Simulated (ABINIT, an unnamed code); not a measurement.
# A GW chain in ABINIT: BaS (Fm-3m), part 2 of 3

Aim: the G0W0 gap of BaS (Fm-3m) on LDA, step by step.

ABINIT 10.8.3.22 (patched build); LDA and many-body steps on it, plane waves. Known limits of the many-body steps: not at the basis limit; no spin-orbit coupling.

So far. Step 2 (Ground state): The gap is indirect, with the least direct gap 0.13 eV higher.

### 3. Bands along the symmetry lines

Level of this step: DFT, LDA, plane waves, norm-conserving pseudopotentials (ABINIT).

Levels along a band path, at the cheap level, show where the edges lie and whether the meshes to come will hold them.

The input, run.abi:

```
acell 3*1.0 Angstrom
rprim 
  0.000000000000 3.193750000000 3.193750000000
  3.193750000000 0.000000000000 3.193750000000
  3.193750000000 3.193750000000 0.000000000000
ntypat 2
znucl 56 16
natom 2
typat 1 2
xred 
  0.000000000000 0.000000000000 0.000000000000
  0.500000000000 0.500000000000 0.500000000000
pp_dirpath "pseudos"
pseudos "Ba.upf, S.upf"
ecut 21
iscf -2
irdden 1
kptopt 0
nkpt 50
kpt 
  0.00000000 0.00000000 0.00000000
  0.06250000 0.00000000 0.06250000
  0.12500000 0.00000000 0.12500000
  0.18750000 0.00000000 0.18750000
  0.25000000 0.00000000 0.25000000
  0.31250000 0.00000000 0.31250000
  0.37500000 0.00000000 0.37500000
  0.43750000 0.00000000 0.43750000
  0.50000000 0.00000000 0.50000000
  0.51562500 0.03125000 0.51562500
  0.53125000 0.06250000 0.53125000
  0.54687500 0.09375000 0.54687500
  0.56250000 0.12500000 0.56250000
  0.57812500 0.15625000 0.57812500
  0.59375000 0.18750000 0.59375000
  0.60937500 0.21875000 0.60937500
  0.62500000 0.25000000 0.62500000
  0.37500000 0.37500000 0.75000000
  0.32812500 0.32812500 0.65625000
  0.28125000 0.28125000 0.56250000
  0.23437500 0.23437500 0.46875000
  0.18750000 0.18750000 0.37500000
  0.14062500 0.14062500 0.28125000
  0.09375000 0.09375000 0.18750000
  0.04687500 0.04687500 0.09375000
  0.00000000 0.00000000 0.00000000
  0.06250000 0.06250000 0.06250000
  0.12500000 0.12500000 0.12500000
  0.18750000 0.18750000 0.18750000
  0.25000000 0.25000000 0.25000000
  0.31250000 0.31250000 0.31250000
  0.37500000 0.37500000 0.37500000
  0.43750000 0.43750000 0.43750000
  0.50000000 0.50000000 0.50000000
  0.50000000 0.46875000 0.53125000
  0.50000000 0.43750000 0.56250000
  0.50000000 0.40625000 0.59375000
  0.50000000 0.37500000 0.62500000
  0.50000000 0.34375000 0.65625000
  0.50000000 0.31250000 0.68750000
  0.50000000 0.28125000 0.71875000
  0.50000000 0.25000000 0.75000000
  0.50000000 0.21875000 0.71875000
  0.50000000 0.18750000 0.68750000
  0.50000000 0.15625000 0.65625000
  0.50000000 0.12500000 0.62500000
  0.50000000 0.09375000 0.59375000
  0.50000000 0.06250000 0.56250000
  0.50000000 0.03125000 0.53125000
  0.50000000 0.00000000 0.50000000
istwfk *1
nband 15
nbdbuf 2
tolwfr 1e-08
nstep 40
prtwf 0
prtvol 0
indata_prefix "in"
outdata_prefix "out"
tmpdata_prefix "tmp"
```

Command:

```
$ abinit run.abi > log
```

Numbers of over 12 decimals in the logs are rounded to 6 here.

The log of the run:

```text
.Version 10.8.3.22 of ABINIT. v10.8.2 released Aug 2026.

 Symmetries : space group Fm -3 m (#225); Bravais cF (face-center cubic)
[... echo of the input left out ...]
== DATASET  1 ==================================================================
-   mpi_nproc: 1, omp_nthreads: -1 (-1 if OMP is not activated)

--- !DatasetInfo
iteration_state: {dtset: 1, }
dimensions: {natom: 2, nkpt: 50, mband: 15, nsppol: 1, nspinor: 1, nspden: 1, mpw: 2085, }
cutoff_energies: {ecut:  21.0, pawecutdg:  -1.0, }
electrons: {nelect:   1.60000000E+01, charge:   0.00000000E+00, occopt:   1.00000000E+00, tsmear:   1.00000000E-02, }

 Real(R)+Recip(G) space primitive vectors, cartesian coordinates (Bohr,Bohr^-1):
 R(1)=  0.0000000  6.0353128  6.0353128  G(1)= -0.0828457  0.0828457  0.0828457
 R(2)=  6.0353128  0.0000000  6.0353128  G(2)=  0.0828457 -0.0828457  0.0828457
 R(3)=  6.0353128  6.0353128  0.0000000  G(3)=  0.0828457  0.0828457 -0.0828457
 Unit cell volume ucvol=  4.3967255E+02 bohr^3
 Angles (23,13,12)=  6.00000000E+01  6.00000000E+01  6.00000000E+01 degrees

 getcut: wavevector=  0.0000  0.0000  0.0000  ngfft=  36  36  36
         ecut(hartree)=     21.000   => boxcut(ratio)=   2.04462

--- Pseudopotential description ------------------------------------------------
- Ba Generated using ONCVPSP code by D. R. Hamann
- 56.00000  10.00000  180309                  znucl, zion, pspdat
12 -1012 2 -1 1912                            pspcod,pspxc,lmax,lloc,mmax
     nproj     2     2     2
  pspatm : epsatm=   25.95172157
         --- l  ekb(1:nproj) -->
             0    6.668455    0.685657
             1    5.046948    0.410312
             2    2.551809    0.419281
 pspatm: atomic psp has been read  and splines computed

- S Generated using ONCVPSP code by D. R. Hamann
- 16.00000   6.00000  180309                  znucl, zion, pspdat
12 -1012 2 -1 1132                            pspcod,pspxc,lmax,lloc,mmax
     nproj     2     2     2
  pspatm : epsatm=    8.64647033
         --- l  ekb(1:nproj) -->
[...]
pspatm: atomic psp has been read  and splines computed

--------------------------------------------------------------------------------

================================================================================
 prteigrs : about to open file out_EIG
 Non-SCF case, kpt    1 (  0.00000  0.00000  0.00000), residuals and eigenvalues=
  5.65E-09  3.69E-09  4.09E-09  9.39E-09  8.32E-09  6.55E-09  6.71E-09  3.17E-09
  6.74E-09  1.70E-09  2.85E-09  9.96E-09  3.21E-09  3.41E-09  1.42E-08
 -8.3003E-01 -2.7821E-01 -2.7821E-01 -2.7821E-01 -2.5031E-01  1.2849E-01
  1.2849E-01  1.2849E-01  2.5058E-01  2.6618E-01  2.6618E-01  2.6618E-01
[...]
Non-SCF case, kpt    2 (  0.06250  0.00000  0.06250), residuals and eigenvalues=
  4.86E-09  1.69E-09  3.09E-09  5.36E-09  5.49E-09  4.92E-09  1.09E-09  1.66E-09
[...]
5.28E-09  1.08E-09  2.38E-09  3.31E-09  1.23E-09  6.87E-10  8.53E-10  4.05E-09
  4.81E-09  2.94E-09  2.73E-09  5.15E-09  3.82E-09  3.93E-09  8.39E-09
[...]
Non-SCF case, kpt   49 (  0.50000  0.03125  0.53125), residuals and eigenvalues=
[...]
Non-SCF case, kpt   50 (  0.50000  0.00000  0.50000), residuals and eigenvalues=
[...]
-8.2788E-01 -2.9672E-01 -2.8551E-01 -2.8551E-01 -2.4669E-01  1.0942E-01
  1.2368E-01  1.2368E-01  2.0008E-01  3.4389E-01  3.4543E-01  4.0259E-01
[...]
--- !ResultsGS
iteration_state: {dtset: 1, }
comment   : Summary of ground state results
lattice_vectors:
- [  0.0000000,   6.0353128,   6.0353128, ]
- [  6.0353128,   0.0000000,   6.0353128, ]
- [  6.0353128,   6.0353128,   0.0000000, ]
lattice_lengths: [   8.53522,    8.53522,    8.53522, ]
lattice_angles: [ 60.000,  60.000,  60.000, ] # degrees, (23, 13, 12)
lattice_volume:   4.3967255E+02
convergence: {deltae:  0.000E+00, res2:  0.000E+00, residm:  9.991E-09, diffor:  0.000E+00, }
etotal    :  -3.93841144E+01
entropy   :   0.00000000E+00
fermie    :   1.28490472E-01
cartesian_stress_tensor: null
pressure_GPa: null
xred      :
- [  0.0000E+00,   0.0000E+00,   0.0000E+00, Ba]
- [  5.0000E-01,   5.0000E-01,   5.0000E-01,  S]
cartesian_forces: null
force_length_stats: {min: null, max: null, mean: null, }

 Integrated electronic density in atomic spheres:
 ------------------------------------------------
 Atom  Sphere_radius  Integrated_density
[...]
================================================================================

 ----iterations are completed or convergence reached----

 Mean square residual over all n,k,spin=   46.636E-10; max=  99.913E-10
 reduced coordinates (array xred) for    2 atoms
       0.000000000000      0.000000000000      0.000000000000
       0.500000000000      0.500000000000      0.500000000000

 cartesian coordinates (angstrom) at end:
    1      0.000000     0.000000     0.000000
    2      3.193750     3.193750     3.193750
 length scales=  1.889726125908  1.889726125908  1.889726125908 bohr
              =  1.000000000000  1.000000000000  1.000000000000 angstroms
 prteigrs : about to open file out_EIG
 Eigenvalues (hartree) for nkpt=  50  k points:
 kpt#   1, nband= 15, wtk=  1.00000, kpt=  0.0000  0.0000  0.0000 (reduced coord)
[...]
kpt#   2, nband= 15, wtk=  1.00000, kpt=  0.0625  0.0000  0.0625 (reduced coord)
[...]
kpt#   3, nband= 15, wtk=  1.00000, kpt=  0.1250  0.0000  0.1250 (reduced coord)
[...]
kpt#  49, nband= 15, wtk=  1.00000, kpt=  0.5000  0.0313  0.5313 (reduced coord)
  -0.82788   -0.29662   -0.28620   -0.28562   -0.24573    0.10938    0.12203    0.12311
   0.20178    0.34475    0.34797    0.39631    0.40262    0.40363    0.43675
 kpt#  50, nband= 15, wtk=  1.00000, kpt=  0.5000  0.0000  0.5000 (reduced coord)
  -0.82788   -0.29672   -0.28551   -0.28551   -0.24669    0.10942    0.12368    0.12368
   0.20008    0.34389    0.34543    0.40259    0.40259    0.40410    0.43176

== END DATASET(S) ==============================================================
================================================================================

 -outvars: echo values of variables after computation  --------
            nband          15
             nkpt          50
          spgroup         225
 [... the other variables as echoed above ...]

 Calculation completed.
```

Numbers from this step:

* gap: 1.948 eV
* k of the valence top: 0, 0, 0
* k of the conduction bottom: 0.5, 0, 0.5
* least direct gap: 2.079 eV

The gap is 1.948 eV, as in the run before at this level.

The electronic bands at the labelled points (eV, zero at the top of the highest filled band; v1 is the highest filled band, c1 the lowest empty one):

```
    point      v4     v3     v2     v1    c1    c2    c3    c4
        Γ  -10.31   0.00   0.00   0.00  3.32  3.75  3.75  3.75
  halfway   -9.70  -1.31  -0.17  -0.17  2.64  4.49  5.24  5.63
        X  -10.21  -0.52  -0.13  -0.13  1.95  5.86  5.90  7.46
  halfway  -10.03  -0.53  -0.42  -0.28  2.29  6.19  6.27  6.75
        U   -9.70  -0.97  -0.60  -0.54  3.14  5.82  6.52  6.67
jump to K   -9.70  -0.97  -0.60  -0.54  3.14  5.82  6.52  6.67
  halfway   -9.42  -1.45  -0.89  -0.34  3.92  4.59  4.83  5.78
        Γ  -10.31   0.00   0.00   0.00  3.32  3.75  3.75  3.75
  halfway   -9.52  -1.19  -0.63  -0.63  3.94  4.63  4.63  5.17
        L   -9.05  -1.99  -1.08  -1.08  5.43  5.45  6.23  6.23
  halfway   -9.35  -1.52  -0.86  -0.78  4.53  4.73  6.57  6.78
        W   -9.66  -1.13  -0.49  -0.49  4.14  4.14  6.22  6.76
  halfway   -9.91  -0.67  -0.53  -0.31  2.61  6.01  6.03  6.82
        X  -10.21  -0.52  -0.13  -0.13  1.95  5.86  5.90  7.46
```

The electronic bands as a text plot (rows in eV, shown from -8.0 to 4.7 only):

```
    4.5 |+ ++ ++            +++++++++ ++   ++  +      +++  +
    3.9 |+++++             +    +++++++++++++++          +++
    3.4 |++++             +          ++++                   +
    2.9 |    +++         +                                   +
    2.3 |       +++    ++                                     ++
    1.8 |          ++++                                         +
    1.3 |
    0.8 |
    0.2 |**                          ***
   -0.3 | ****************************  ****             ********
   -0.8 |  **     ***    ************      **************  ***
   -1.4 |    *****         ********         ***       *****
   -1.9 |                                      *******
   -2.4 |
   -3.0 |
   -3.5 |
   -4.0 |
   -4.6 |
   -5.1 |
   -5.6 |
   -6.1 |
   -6.7 |
   -7.2 |
   -7.7 |
         Γ           X  U|K            Γ         L        W     X
```

### 4. Empty states on the mesh, 4×4×4 mesh, 123 bands

The sums over transitions need many empty states on a uniform mesh; this step solves for them.

The input, run.abi:

```
acell 3*1.0 Angstrom
rprim 
  0.000000000000 3.193750000000 3.193750000000
  3.193750000000 0.000000000000 3.193750000000
  3.193750000000 3.193750000000 0.000000000000
ntypat 2
znucl 56 16
natom 2
typat 1 2
xred 
  0.000000000000 0.000000000000 0.000000000000
  0.500000000000 0.500000000000 0.500000000000
pp_dirpath "pseudos"
pseudos "Ba.upf, S.upf"
ecut 21
ngkpt 4 4 4
nshiftk 1
shiftk 0 0 0
kptopt 1
chksymbreak 0
iscf -2
irdden 1
istwfk *1
nband 123
nbdbuf 10
tolwfr 1e-09
nstep 60
prtvol 0
indata_prefix "in"
outdata_prefix "out"
tmpdata_prefix "tmp"
```

Command:

```
$ abinit run.abi > log
```

The log of the run:

```text
.Version 10.8.3.22 of ABINIT. v10.8.2 released Aug 2026.

 Symmetries : space group Fm -3 m (#225); Bravais cF (face-center cubic)
[... echo of the input left out ...]
== DATASET  1 ==================================================================
-   mpi_nproc: 1, omp_nthreads: -1 (-1 if OMP is not activated)

--- !DatasetInfo
iteration_state: {dtset: 1, }
dimensions: {natom: 2, nkpt: 8, mband: 123, nsppol: 1, nspinor: 1, nspden: 1, mpw: 2085, }
cutoff_energies: {ecut:  21.0, pawecutdg:  -1.0, }
electrons: {nelect:   1.60000000E+01, charge:   0.00000000E+00, occopt:   1.00000000E+00, tsmear:   1.00000000E-02, }

 Real(R)+Recip(G) space primitive vectors, cartesian coordinates (Bohr,Bohr^-1):
 R(1)=  0.0000000  6.0353128  6.0353128  G(1)= -0.0828457  0.0828457  0.0828457
 R(2)=  6.0353128  0.0000000  6.0353128  G(2)=  0.0828457 -0.0828457  0.0828457
 R(3)=  6.0353128  6.0353128  0.0000000  G(3)=  0.0828457  0.0828457 -0.0828457
 Unit cell volume ucvol=  4.3967255E+02 bohr^3
 Angles (23,13,12)=  6.00000000E+01  6.00000000E+01  6.00000000E+01 degrees

 getcut: wavevector=  0.0000  0.0000  0.0000  ngfft=  36  36  36
         ecut(hartree)=     21.000   => boxcut(ratio)=   2.04462

--- Pseudopotential description ------------------------------------------------
- Ba Generated using ONCVPSP code by D. R. Hamann
- 56.00000  10.00000  180309                  znucl, zion, pspdat
12 -1012 2 -1 1912                            pspcod,pspxc,lmax,lloc,mmax
     nproj     2     2     2
  pspatm : epsatm=   25.95172157
         --- l  ekb(1:nproj) -->
             0    6.668455    0.685657
             1    5.046948    0.410312
             2    2.551809    0.419281
 pspatm: atomic psp has been read  and splines computed

- S Generated using ONCVPSP code by D. R. Hamann
- 16.00000   6.00000  180309                  znucl, zion, pspdat
12 -1012 2 -1 1132                            pspcod,pspxc,lmax,lloc,mmax
     nproj     2     2     2
  pspatm : epsatm=    8.64647033
         --- l  ekb(1:nproj) -->
[...]
pspatm: atomic psp has been read  and splines computed

--------------------------------------------------------------------------------

================================================================================
 prteigrs : about to open file out_EIG
 Non-SCF case, kpt    1 (  0.00000  0.00000  0.00000), residuals and eigenvalues=
  7.22E-11  7.65E-11  9.86E-11  4.92E-10  1.18E-10  4.11E-11  6.24E-11  8.97E-11
  1.20E-10  4.67E-11  7.19E-11  8.02E-10  4.05E-11  9.43E-11  3.15E-11  6.15E-11
  1.05E-10  2.54E-10  3.41E-11  8.89E-11  1.56E-10  1.75E-10  2.81E-10  5.50E-11
[...]
-8.3003E-01 -2.7821E-01 -2.7821E-01 -2.7821E-01 -2.5031E-01  1.2849E-01
  1.2849E-01  1.2849E-01  2.5058E-01  2.6618E-01  2.6618E-01  2.6618E-01
  3.0232E-01  3.0232E-01  4.3256E-01  6.7085E-01  6.7085E-01  6.7085E-01
[...]
2.5922E+00  2.5922E+00  2.5922E+00  2.6294E+00  2.7113E+00  2.7381E+00
  2.7832E+00  2.7832E+00  2.8314E+00  2.8314E+00  2.8314E+00  2.8555E+00
[...]
prteigrs : prtvol=0 or 1, do not print more k-points.

--- !ResultsGS
iteration_state: {dtset: 1, }
comment   : Summary of ground state results
lattice_vectors:
- [  0.0000000,   6.0353128,   6.0353128, ]
- [  6.0353128,   0.0000000,   6.0353128, ]
- [  6.0353128,   6.0353128,   0.0000000, ]
lattice_lengths: [   8.53522,    8.53522,    8.53522, ]
lattice_angles: [ 60.000,  60.000,  60.000, ] # degrees, (23, 13, 12)
lattice_volume:   4.3967255E+02
convergence: {deltae:  0.000E+00, res2:  0.000E+00, residm:  9.987E-10, diffor:  0.000E+00, }
etotal    :  -3.93841144E+01
entropy   :   0.00000000E+00
fermie    :   1.28490472E-01
cartesian_stress_tensor: null
pressure_GPa: null
xred      :
- [  0.0000E+00,   0.0000E+00,   0.0000E+00, Ba]
- [  5.0000E-01,   5.0000E-01,   5.0000E-01,  S]
cartesian_forces: null
force_length_stats: {min: null, max: null, mean: null, }

 Integrated electronic density in atomic spheres:
 ------------------------------------------------
 Atom  Sphere_radius  Integrated_density
[...]
================================================================================

 ----iterations are completed or convergence reached----

 Mean square residual over all n,k,spin=   31.411E-11; max=  99.875E-11
 reduced coordinates (array xred) for    2 atoms
[...]
0.500000000000      0.500000000000      0.500000000000

 cartesian coordinates (angstrom) at end:
    1      0.000000     0.000000     0.000000
    2      3.193750     3.193750     3.193750
 length scales=  1.889726125908  1.889726125908  1.889726125908 bohr
              =  1.000000000000  1.000000000000  1.000000000000 angstroms
 prteigrs : about to open file out_EIG
 Eigenvalues (hartree) for nkpt=   8  k points:
 kpt#   1, nband=123, wtk=  0.01563, kpt=  0.0000  0.0000  0.0000 (reduced coord)
[...]
2.53171    2.53171    2.55404    2.55404    2.59223    2.59223    2.59223    2.62944
   2.71126    2.73811    2.78318    2.78318    2.83139    2.83139    2.83139    2.85553
   2.85553    2.85553    3.06004
 prteigrs : prtvol=0 or 1, do not print more k-points.

== END DATASET(S) ==============================================================
================================================================================

 -outvars: echo values of variables after computation  --------
            nband         123
             nkpt           8
          spgroup         225
 [... the other variables as echoed above ...]

 Calculation completed.
```

Numbers from this step:

* gap: 1.948 eV
* k of the valence top: 0, 0, 0
* k of the conduction bottom: 0.5, 0.5, 0
* least direct gap: 2.079 eV
* k points computed: 8
* lowest point of the top converged band, above the valence top: 70.2808 eV

On this mesh the gap is 1.948 eV.

### 5. Screening, 4×4×4 mesh, 113 bands, screening to 176.9 eV

The RPA dielectric matrix is built and inverted for each q.

This step: RPA screening on LDA, plane waves, norm-conserving pseudopotentials.

run.abi, as its differences from that of step 4:

```diff
@@ -20,10 +20,11 @@
 chksymbreak 0
-iscf -2
-irdden 1
 istwfk *1
-nband 123
-nbdbuf 10
-tolwfr 1e-09
-nstep 60
-prtvol 0
+occopt 1
+irdwfk 1
+optdriver 3
+nband 113
+ecuteps 6.5
+inclvkb 2
+awtr 1
+symchi 1
 indata_prefix "in"
```

Command:

```
$ abinit run.abi > log
```

The log of the run:

```text
.Version 10.8.3.22 of ABINIT. v10.8.2 released Aug 2026.

 Symmetries : space group Fm -3 m (#225); Bravais cF (face-center cubic)
[... echo of the input left out ...]
== DATASET  1 ==================================================================
-   mpi_nproc: 1, omp_nthreads: -1 (-1 if OMP is not activated)

--- !DatasetInfo
iteration_state: {dtset: 1, }
dimensions: {natom: 2, nkpt: 8, mband: 113, nsppol: 1, nspinor: 1, nspden: 1, mpw: 2085, }
cutoff_energies: {ecut:  21.0, pawecutdg:  -1.0, }
electrons: {nelect:   1.60000000E+01, charge:   0.00000000E+00, occopt:   1.00000000E+00, tsmear:   1.00000000E-02, }

 SCREENING: Calculation of the susceptibility and dielectric matrices

 Based on a program developped by R.W. Godby, V. Olevano, G. Onida, and L. Reining.
 Incorporated in ABINIT by V. Olevano, G.-M. Rignanese, and M. Torrent.
.Using double precision arithmetic ; gwpc =  8

[... cell and pseudopotentials left out ...]
--------------------------------------------------------------------------------

 ==== K-mesh for the wavefunctions ====
 Number of points in the irreducible wedge :     8
[... list of points left out ...]
 Together with 48 symmetry operations and time-reversal symmetry
 yields    64 points in the full Brillouin Zone.

 ==== Q-mesh for the screening function ====
 Number of points in the irreducible wedge :     8
[... list of points left out ...]
 Together with 48 symmetry operations and time-reversal symmetry
 yields    64 points in the full Brillouin Zone.

 setmesh: FFT mesh size selected  =    27x   27x   27
          total number of points  =        19683

 vcoul_init : cutoff-mode = AUXILIARY_FUNCTION
 q-points for optical limit:   1
     1)      0.000010    0.000020    0.000030

- screening: taking advantage of time-reversal symmetry
- Maximum band index for partially occupied states nbvw = 8
- Remaining bands to be divided among processors   nbcw = 105
- Number of bands treated by each node ~105

 Number of electrons calculated from density =   16.0000; Expected =   16.0000
 average of density, n =  0.036391
 r_s =    1.8720
 omega_plasma =   18.4014 [eV]

 calculating chi0 at frequencies [eV] :
  1    0.000000E+00    0.000000E+00
  2    0.000000E+00    1.840140E+01

--------------------------------------------------------------------------------
  q-point number  1        q = ( 0.000000, 0.000000, 0.000000) [r.l.u.]
--------------------------------------------------------------------------------
[... chi0 elements left out ...]
 For q-point:  0.000010 0.000020 0.000030
  dielectric constant =   5.1110
  dielectric constant without local fields =   6.0022

  Average fulfillment of the sum rule on Im[epsilon] for q-point    1 :     85.46  [%]
[... wings left out ...]
  q-point number  2        q = ( 0.250000, 0.000000, 0.000000) [r.l.u.]
--------------------------------------------------------------------------------
[... chi0 elements left out ...]
  Average fulfillment of the sum rule on Im[epsilon] for q-point    2 :     94.52  [%]

 [... 6 further q-points ...]
```

Numbers from this step:

```
ε∞ with local fields, on this mesh, along the program's q direction : 5.111
the same without local fields                                       : 6.002
plasma frequency                                                    : 18.40 eV
plane waves in the screening matrix                                 : 331
```

Local fields lower ε∞ by 15 %.

(Continued in part 3 of 3.)

[Paths, hosts, dates, memory and timing lines, banners, echoed tables and standing remarks are left out of the program output.]

[Logs are printed without paths, hosts, clocks, repeated set-up lines and the standing remarks that a program may print on its own settings, such as how far it seeks lower states.]

[Runs of the session that timed out or met a known fault of the program may be left out.]

[Hosts, paths, dates, database ids (printed as entryN), source tags and the programs' standing remarks are cut or masked in the printed files.]

[G0W0 gaps are taken among the corrected bands and points alone; a level outside them can change the order at an edge.]

[Where the unnamed code stands beside ABINIT at settings called matched, ABINIT's density can come from a denser mesh and the files from another edition; pairs whose starting gaps differed by over 0.03 eV were left out, so agreement reads better than it is.]
